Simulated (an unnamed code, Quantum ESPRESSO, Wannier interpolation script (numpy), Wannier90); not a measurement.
# FeNi: cost and accuracy of the Hall conductivities

Aim: repeat the whole chain for FeNi with tighter settings, and see what each step buys.

Main program and level: unnamed code; PBE, plane waves, spinors with spin–orbit coupling; Wannier interpolation.

### 1. Starting point

The structure is tetragonal, space group P4/mmm (No. 123). The conventional cell has a = 2.533 Å, b = 2.533 Å, c = 3.582 Å, α = 90.00°, β = 90.00°, γ = 90.00°. Nearest to Fe lie 8 Ni at 2.53 Å and 4 Fe at 2.53 Å. Nearest to Ni lie 8 Fe at 2.53 Å and 4 Ni at 2.53 Å. Farther neighbours are not listed.

The cell is taken from the Crystallography Open Database. 

### 2. Self-consistent run, the unnamed code

Anomalous and spin Hall currents need spin–orbit coupling here, so the states are spinors from the start. The run fixes the density and the energy scale for the windows of the Wannier step. With the coupling on, the direction of the moments lowers the symmetry and decides which components may be finite. A path through the zone is solved too, as a test for the model.

Starting order: parallel moments, majority spin along (0.00, 0.00, 1.00).

The input, input.yaml:

```yaml
crystal:
  lattice:
    - [2.533, 0.0, 0.0]
    - [0.0, 2.533, 0.0]
    - [0.0, 0.0, 3.582]
  atoms:
    - { symbol: Fe, position: [0.0, 0.0, 0.0], spin: 2.8, spin_axis: [0.0, 0.0, 1.0] }
    - { symbol: Ni, position: [0.5, 0.5, 0.5], spin: 0.8, spin_axis: [0.0, 0.0, 1.0] }
kpoints:
  mp_grid: { grid: [7, 7, 5] }
  band_path:
    path:
      - [0.0, 0.0, 0.0]
      - [0.0, 0.5, 0.0]
      - [0.5, 0.5, 0.0]
      - [0.0, 0.0, 0.0]
      - [0.0, 0.0, 0.5]
      - [0.0, 0.5, 0.5]
    npoints: 15
scf:
  occupations: { method: fermi_dirac, width: 0.05 }
  n_extra_bands: 20
  max_iter: 120
hamiltonian:
  xc: pbe
  pseudopotentials: { kind: nc_fr }
magnetization:
  noncollinear: true
  spin_orbit: true
basis:
  ecutwfc: 930.0
output:
  write_bands: true
  eigenvalues: true
checkpoint:
  write: ck
```

The run is started by

```console
$ dft run input.yaml --threads 4 --pin off --max-ram 8192MiB --backend cpu --events-out ev --progress --plain --runs-dir out
```

Numbers of over 12 decimals in the logs are rounded to 6 here.

The log of the run:

```text
Warning: basis.ecutwfc = 930 eV is below the records' recommended 1333.357926 eV, and the density's cutoff is lower with it unless basis.ecutrho_ratio is high enough to keep the records' density cutoff: compare with a run at a higher cutoff
scf.n_extra_bands = 20 over 34 filled bands (N_el = 34.0): the run solves 54 bands
Engine: dft, x86_64-unknown-linux-gnu
Pseudopotentials: kind: nc_fr
[...]
k-point 0: bands = [... 30 lower, 17.2795, 17.4056, 17.4858, 17.6841, 18.5449, 19.7800, 19.8565, 20.2869, ... 16 higher]
  k-point 1: bands = [... 30 lower, 17.1355, 17.2193, 17.2250, 17.6864, 18.0070, 18.3664, 19.2244, 19.5224, ... 16 higher]
  k-point 2: bands = [... 30 lower, 16.6815, 16.9155, 17.0458, 17.0524, 17.1801, 17.7287, 18.5395, 19.1091, ... 16 higher]
  k-point 29: bands = [... 30 lower, 17.1638, 17.5479, 17.5855, 18.4552, 19.4219, 20.2216, 22.5130, 23.3853, ... 16 higher]
[key lines of the parts left out:]
SCF converged after 14 iterations
Magnetization: |M| = 3.3420 μB,  M = (-0.0000, -0.0000, +3.3420) μB
Free energy (F): -7973.977198 eV
Fermi energy:    18.038602 eV
```

Elapsed: 9.9 s, on 4 threads of Intel Xeon 6975P-C (Granite Rapids), shared host; peak memory 0.61 GiB.

This step gave:

| Item | Value |
| --- | --- |
| Fermi energy | 18.04 eV |
| magnetization | 3.342 μB |

The run ends ferromagnetic, in the typed pattern.

The cutoff lies under the one recommended for these potentials, to save time; total energies need not be converged at it.

### 3. Wannier functions

The dense sums are done on a tight-binding model made from this coarse mesh. The frozen window covers the Fermi energy, where the model has to be best; the outer window reaches high to give the trial orbitals states to project on.

Trial orbitals: Fe 4s, Fe 4p, Fe 3d, Ni 4s, Ni 4p and Ni 3d (36 spinor functions). The windows are counted from the Fermi energy of the run before: outer to 48.0 eV above it, frozen to 2.0 eV.

input.yaml, the sections that differ from step 2:

```yaml
kpoints:
  mp_grid: { grid: [7, 7, 5] }
checkpoint:
  read: ck
  post_process_only: true
output:
  wannier:
    kmesh: [5, 5, 3]
    projections:
      - { species: Fe, l: s, shell: 4 }
      - { species: Fe, l: p, shell: 4 }
      - { species: Fe, l: d, shell: 3 }
      - { species: Ni, l: s, shell: 4 }
      - { species: Ni, l: p, shell: 4 }
      - { species: Ni, l: d, shell: 3 }
    seedname: w
    disentanglement:
      window: [9.12, 66.04]
      frozen_window: [9.12, 20.04]
      conv_tol: 1.0e-07
      mix: 1.0
    minimise: true
    conv_tol: 1.0e-05
    max_iter: 1500
    write_tb: true
    ahc: { kmesh: [20, 20, 12], sigma_tolerance_s_per_cm: 25.0 }
# crystal, scf, hamiltonian, magnetization, basis: as in step 2
```

The log of the run:

```text
[...]
Fe: the file doesn't list 4p, so it is added from the neutral free atom
Ni: the file doesn't list 4p, so it is added from the neutral free atom
[...]
Crystal: 2 atoms, lattice volume = 22.982 Å³
Basis set: ecut = 930 eV, 1465 PW (Γ)
Bands: 54, of which v1, the nominal top of the filled ones, is band 34 counted from 1 (33 counted from 0)
Symmetry: 8 space group operations + 8 with time reversal
[...]
WARN: <dir> 1010 periodic images of 1006 elements of H(R) lie 4.88e-4 to 1.95e-3 Å beyond their element's nearest image, near the 9.77e-4 Å window within which an element is shared among its images; whether they share it moves the interpolated H(k) by 1.0e-1 eV (Frobenius norm, root mean square over the Brillouin zone); at the model's own mesh points H(k) does not change
[key lines of the parts left out:]
Magnetization: |M| = 3.3420 μB,  M = (-0.0000, +0.0000, +3.3420) μB
Free energy (F): -7973.977198 eV
Fermi energy:    18.038602 eV
```

Wall time 32 s (4 threads); peak memory 0.61 GiB.

This step gave:

```
gauge-invariant spread                         : 19.41 Å²
total spread                                   : 24.71 Å²
line searches of the spread                    : 49
subspace iterations                            : 54
mean miss of frozen states between mesh points : 0.007341 eV
```

The run warns that some states missed the solver's threshold; the test on the path below shows whether that reached the model.

### 4. Berry-phase sums

Now the model is summed over the zone. Several meshes show the convergence; the finer ones use the symmetry of the state to skip equivalent points.

A script picks the subspace from the projections, lowers the spread by a short descent, and takes spin and orbital operators from the orthonormalised projections. Pairs of states closer than 0.02 eV are damped in the spin and orbital sums (the key broadening serves the optics alone). Meshes are rounded to multiples of the Wannier mesh, and the results are averaged over the point group, which imposes its zeros and equalities. The tops of the windows are set anew from the energies on the Wannier mesh. Vectors are given as (σ_yz, σ_zx, σ_xy). The axis is that of the majority spin, which the programs print as a positive magnetization (up less down electrons); the magnetic moment of electrons points against their spin, so papers that count along it give the other sign.

The input, berry.in:

```
seed = w
model = projections
fermi_energy = 18.03860
temperature = 300
threads = 4
electrons = 18
moments = 0.000 0.000 2.623  0.000 -0.000 0.710
meshes = 35 35 21  70 70 42  105 105 63
reduce_mesh = true
outer_window = 9.12 62.45
frozen_window = 9.12 20.04
subspace_iterations = 15
spread_steps = 150
start = atomic
broadening = 0.05
plane = -0.0 -0.5 -0.5  0 1 0  0 0 1
plane_points = 61
node_window = 0.2
node_mesh = 14
tight_binding_limit = true
bands_file = bands.tsv
path = 0 0 0  0 0.5 0  0.5 0.5 0  0 0 0  0 0 0.5  0 0.5 0.5
check_window = 1.5
```

The run is started by

```console
$ python berry.py berry.in
```

The log of the run:

```text
Wannier interpolation of Berry-phase quantities

 bands 84, functions 36, k-points 75 (5 5 3), neighbours 6
 states in the outer window: 53 to 67; frozen: 20 to 23
 subspace: Omega_I = 20.1753 A^2 after 15 iterations; least singular value of the projections 8.25e-02; spread descent 16 steps; share on the trial orbitals 0.9902
 total spread 32.7668 A^2
   n      centre (A)                     spread (A^2)
   1    0.0000    0.0000    0.0000     1.3626
   2    0.0000    0.0000    0.0000     1.4013
   3    0.0000    0.0000    0.0000     1.5583
   4    0.0000    0.0000    0.0000     1.6105
   5    0.0000    0.0000    0.0000     1.5672
   6    0.0000    0.0000    0.0000     1.6198
[...]
sums are averaged over 16 operations of the point group (8 with time reversal)
 Fermi level of the model for 18 electrons at 300 K: 18.0699 eV (+31 meV from the typed one)

 bands on the path within 1.5 eV of the Fermi level: miss against the run's own, r.m.s. 23.8 meV, largest 183 meV (1466 levels)
 model ready after 13 s

 anomalous Hall conductivity at the Fermi level (S/cm)
   mesh            T = 0: yz          zx          xy    |  T: yz          zx          xy       seconds   points summed
   35   35   21          0.0         0.0      -151.5  |         0.0         0.0      -173.8      17.4     25725
   70   70   42          0.0         0.0      -181.0  |         0.0         0.0      -159.6      14.9     21600
  105  105   63          0.0         0.0      -171.4  |         0.0         0.0      -155.2      36.7     54450
 mesh 35 35 21: spin Hall z:xy x:yz y:zx     108.8     206.6     171.2; orbital    1417.3    2263.4    1801.9; Nernst   0.000   0.000  -0.236
 mesh 70 70 42: spin Hall z:xy x:yz y:zx     109.6     322.5     177.5; orbital    1439.8    2300.9    1807.4; Nernst   0.000   0.000  -0.140
 mesh 105 105 63: spin Hall z:xy x:yz y:zx     110.6     268.9     174.0; orbital    1418.8    2277.8    1797.2; Nernst   0.000   0.000  -0.163
 without the off-diagonal position elements, mesh 70 70 42, at T:         0.0         0.0      -154.1
 largest part removed by the averaging on the shifted mesh 35 35 21 (noise of model and mesh): ahc 13, shc 57, ohc 28

 at the Fermi level, T = 300 K: states below 18.000, density of states 1.272 /eV a cell
 anomalous Nernst conductivity yz zx xy (A/(m K)):     0.000     0.000    -0.163
 plasma energies xx yy zz (eV):    6.656    6.656    6.353
 spin moment of the model (muB):    0.000    0.000    3.362
 orbital moment about the atoms (muB):   0.0000   0.0000   0.1027
 spin Hall conductivity ((hbar/e) S/cm); rows current, columns field
   x         0.0        0.0        0.0
             0.0        0.0      268.9
             0.0     -174.0        0.0
   y         0.0        0.0     -268.9
             0.0        0.0        0.0
           174.0        0.0        0.0
   z         0.0      110.6        0.0
          -110.6        0.0        0.0
             0.0        0.0        0.0
 orbital (atom-centred) Hall conductivity ((hbar/e) S/cm); rows current, columns field
   x         0.0        0.0        0.0
             0.0        0.0     2277.8
             0.0    -1797.2        0.0
   y         0.0        0.0    -2277.8
             0.0        0.0        0.0
          1797.2        0.0        0.0
   z         0.0     1418.8        0.0
         -1418.8        0.0        0.0
             0.0        0.0        0.0
[...]
curvature map on 61 x 61 points: largest |Omega| x y z (A^2)        0.0        1.4      123.9

 touching points of neighbouring bands within 0.2 eV: 14 found (6 s; the search isn't exhaustive)
    k (fractional)              lower band  E-EF (eV)  Chern number
  -0.1933  -0.1933   0.1720       18      -0.199 line or unresolved
   0.4998   0.0110  -0.5000       19      -0.156 line or unresolved
   0.0110   0.4998  -0.5000       19      -0.156 line or unresolved
   0.1453  -0.4976   0.0000       17       0.038 line or unresolved
  -0.4976   0.1453   0.0000       17       0.038 line or unresolved
  -0.1455   0.4953   0.0000       17       0.038 line or unresolved
   0.4953  -0.1455   0.0000       17       0.038 line or unresolved
   0.1933   0.1933  -0.1720       18      -0.199 line or unresolved
  -0.1933  -0.1933  -0.1720       18      -0.199 line or unresolved
   0.1933   0.1933   0.1720       18      -0.199 line or unresolved
   0.1933  -0.1933  -0.1720       18      -0.199 line or unresolved
  -0.1933   0.1933  -0.1720       18      -0.199 line or unresolved
  -0.1933   0.1933   0.1720       18      -0.199 line or unresolved
   0.1933  -0.1933   0.1720       18      -0.199 line or unresolved

 done after 102 s
```

Run time: 1.7 min. Hardware: 4 threads; peak memory 0.46 GiB.

Counting electrons on the dense mesh moves the Fermi energy by +31 meV from the typed one; the mesh and smearing of the self-consistent run and the miss of the model all enter. All sums of the script use the moved value.

The model follows the run's bands within 1.5 eV of the Fermi energy to 24 meV r.m.s. and 183 meV at worst, inside the 50 and 400 meV that were set as limits.

On the meshes from coarse to fine the Hall conductivity along the spin axis at 300 K reads -174, -160 and -155 S/cm. The last step changes it by about 3 %.

On the meshes from coarse to fine the spin Hall component z:xy at 300 K reads 109, 110 and 111 (hbar/e) S/cm. The last step changes it by under 1 %, so at the Fermi energy the sum has settled for this model.

T = 300 K, mesh [105, 105, 63]. The anomalous Hall conductivity, xy by shift of the Fermi energy, zero at the neutral filling:

| shift of the Fermi energy (eV) | anomalous Hall conductivity, xy (S/cm) |
| --- | --- |
| -1.50 | 285 |
| -1.40 | 857 |
| -1.35 | 606 |
| -1.25 | 32 |
| -1.20 | -521 |
| -1.10 | -2880 |
| -1.00 | -2995 |
| -0.95 | -2612 |
| -0.85 | -2146 |
| -0.75 | -986 |
| -0.70 | -688 |
| -0.60 | -768 |
| -0.55 | -796 |
| -0.45 | -761 |
| -0.35 | -520 |
| -0.30 | -392 |
| -0.20 | -271 |
| -0.10 | -184 |
| -0.05 | -165 |
| 0.00 | -155 |
| 0.05 | -142 |
| 0.10 | -114 |
| 0.20 | -86.3 |
| 0.30 | -57.6 |
| 0.35 | -21.1 |
| 0.45 | 110 |
| 0.55 | 354 |
| 0.60 | 423 |
| 0.70 | 570 |
| 0.75 | 556 |
| 0.85 | 255 |
| 0.95 | -18.4 |
| 1.00 | -202 |
| 1.10 | 207 |
| 1.20 | 494 |
| 1.25 | 312 |
| 1.35 | -119 |
| 1.40 | -236 |
| 1.50 | -98.8 |

T = 300 K, mesh [105, 105, 63]. Table of spin Hall conductivity, z:xy by shift of the Fermi energy, zero at the neutral filling:

shift of the Fermi energy (eV), spin Hall conductivity, z:xy ((hbar/e) S/cm) and a bar from the least value:
```
    -1.50       -268 
    -1.40        154 ##########
    -1.35        299 ##############
    -1.25        458 ##################
    -1.20        636 ######################
    -1.10        972 ##############################
    -1.00        719 ########################
    -0.95        543 ####################
    -0.85        578 ####################
    -0.75        549 ####################
    -0.70        478 ##################
    -0.60        288 #############
    -0.55        206 ###########
    -0.45        153 ##########
    -0.35        150 ##########
    -0.30        145 ##########
    -0.20        131 ##########
    -0.10        122 #########
    -0.05        117 #########
     0.00        111 #########
     0.05        105 #########
     0.10        100 #########
     0.20         89 #########
     0.30         80 ########
     0.35         80 ########
     0.45        106 #########
     0.55        219 ############
     0.60        262 #############
     0.70        385 ################
     0.75        398 ################
     0.85        229 ############
     0.95         22 #######
     1.00        -60 #####
     1.10        123 #########
     1.20        261 #############
     1.25        184 ###########
     1.35          5 #######
     1.40        -35 ######
     1.50          4 #######
```

### 5. SCF on spinors, the unnamed code

The chain is run anew with the cutoff, the self-consistent mesh, the Wannier mesh and the top of the frozen window raised together, so their effects aren't told apart.

Starting order: parallel moments, majority spin along (0.00, 0.00, 1.00).

input.yaml, the sections that differ from step 3:

```yaml
kpoints:
  mp_grid: { grid: [8, 8, 6] }
  band_path:
    path:
      - [0.0, 0.0, 0.0]
      - [0.0, 0.5, 0.0]
      - [0.5, 0.5, 0.0]
      - [0.0, 0.0, 0.0]
      - [0.0, 0.0, 0.5]
      - [0.0, 0.5, 0.5]
    npoints: 15
basis:
  ecutwfc: 1070.0
output:
  write_bands: true
  eigenvalues: true
checkpoint:
  write: ck
# crystal, scf, hamiltonian, magnetization: as in step 3
```

The run is started by

```console
$ dft run input.yaml --threads 4 --pin off --max-ram 8192MiB --backend cpu --events-out ev --progress --plain --runs-dir out
```

The log of the run:

```text
[...]
Crystal: 2 atoms, lattice volume = 22.982 Å³
Basis set: ecut = 1070 eV, 1875 PW (Γ)
Bands: 54, of which v1, the nominal top of the filled ones, is band 34 counted from 1 (33 counted from 0)
Symmetry: 8 space group operations + 8 with time reversal
[...]
k-points: 60 of 384 (time reversal used)
[...]
k-point 0: bands = [... 30 lower, 17.2703, 17.4056, 17.4850, 17.6672, 18.5150, 19.7913, 19.8681, 20.2617, ... 16 higher]
  k-point 1: bands = [... 30 lower, 17.2266, 17.2298, 17.3139, 17.6772, 18.1749, 18.8254, 19.4533, 19.6146, ... 16 higher]
  k-point 2: bands = [... 30 lower, 16.8660, 17.0107, 17.0436, 17.1582, 17.1654, 17.6991, 18.6746, 19.2287, ... 16 higher]
  k-point 59: bands = [... 30 lower, 17.2803, 17.3474, 17.6887, 18.4590, 19.3883, 20.5331, 25.4970, 25.5480, ... 16 higher]
[key lines of the parts left out:]
SCF converged after 15 iterations
Magnetization: |M| = 3.3966 μB,  M = (-0.0000, -0.0000, +3.3966) μB
Free energy (F): -7975.456747 eV
Fermi energy:    18.004454 eV
```

Elapsed: 18 s, on 4 threads; peak memory 0.75 GiB; 67 s of CPU time.

This step gave:

```
Fermi energy  : 18.00 eV
magnetization : 3.397 μB
```

The run ends ferromagnetic, in the typed pattern.

Against the run before, the free energy moves by -740 meV an atom.

### 6. Wannier functions

The Wannier step is made anew for this run.

Trial orbitals: Fe 4s, Fe 4p, Fe 3d, Ni 4s, Ni 4p and Ni 3d (36 spinor functions). The windows are counted from the Fermi energy of the run before: outer to 48.0 eV above it, frozen to 3.0 eV.

input.yaml, the sections that differ from step 5:

```yaml
kpoints:
  mp_grid: { grid: [8, 8, 6] }
checkpoint:
  read: ck
  post_process_only: true
output:
  wannier:
    kmesh: [5, 5, 4]
    projections:
      - { species: Fe, l: s, shell: 4 }
      - { species: Fe, l: p, shell: 4 }
      - { species: Fe, l: d, shell: 3 }
      - { species: Ni, l: s, shell: 4 }
      - { species: Ni, l: p, shell: 4 }
      - { species: Ni, l: d, shell: 3 }
    seedname: w
    disentanglement:
      window: [9.1, 66.0]
      frozen_window: [9.1, 21.0]
      conv_tol: 1.0e-07
      mix: 1.0
    minimise: true
    conv_tol: 1.0e-05
    max_iter: 1500
    write_tb: true
    ahc: { kmesh: [20, 20, 16], sigma_tolerance_s_per_cm: 10.0 }
# crystal, scf, hamiltonian, magnetization, basis: as in step 5
```

The log of the run:

```text
[...]
Fe: the file doesn't list 4p, so it is added from the neutral free atom
Ni: the file doesn't list 4p, so it is added from the neutral free atom
[...]
Crystal: 2 atoms, lattice volume = 22.982 Å³
Basis set: ecut = 1070 eV, 1875 PW (Γ)
Bands: 54, of which v1, the nominal top of the filled ones, is band 34 counted from 1 (33 counted from 0)
Symmetry: 8 space group operations + 8 with time reversal
[...]
k-point 0: bands = [... 30 lower, 17.2703, 17.4056, 17.4850, 17.6672, 18.5150, 19.7913, 19.8681, 20.2617, ... 16 higher]
  k-point 1: bands = [... 30 lower, 17.2266, 17.2298, 17.3139, 17.6772, 18.1749, 18.8254, 19.4533, 19.6146, ... 16 higher]
  k-point 2: bands = [... 30 lower, 16.8660, 17.0107, 17.0436, 17.1582, 17.1654, 17.6991, 18.6746, 19.2287, ... 16 higher]
  k-point 59: bands = [... 30 lower, 17.2803, 17.3474, 17.6887, 18.4590, 19.3883, 20.5331, 25.4970, 25.5480, ... 16 higher]
[...]
[key lines of the parts left out:]
Magnetization: |M| = 3.3966 μB,  M = (-0.0000, +0.0000, +3.3966) μB
Free energy (F): -7975.456747 eV
Fermi energy:    18.004454 eV
```

It took 62 s on 4 threads; peak memory 1.2 GiB.

Read from the output:

```
gauge-invariant spread                         : 19.83 Å²
total spread                                   : 25.31 Å²
line searches of the spread                    : 68
subspace iterations                            : 53
mean miss of frozen states between mesh points : 0.006576 eV
```

The run warns that some states missed the solver's threshold; the test on the path below shows whether that reached the model.

(Part 1 of 2 ends here.)

[Logs and program files are shortened in this print: banners, set-up blocks, solver, clock and traceback lines can be left out without a mark of their own.]

[Logs are printed without paths, hosts, clocks, repeated set-up lines and the standing remarks that a program may print on its own settings, such as how far it seeks lower states.]

[Hosts, paths, dates, database ids (printed as entryN), source tags and the programs' standing remarks are cut or masked in the printed files.]

[Where a cell is said to come from a database of computed structures, the database is the Materials Project.]

[Lattice constants of own cells that a recipe calls measured were typed without a cited source.]

[This study's Quantum ESPRESSO runs used version 7.5.]
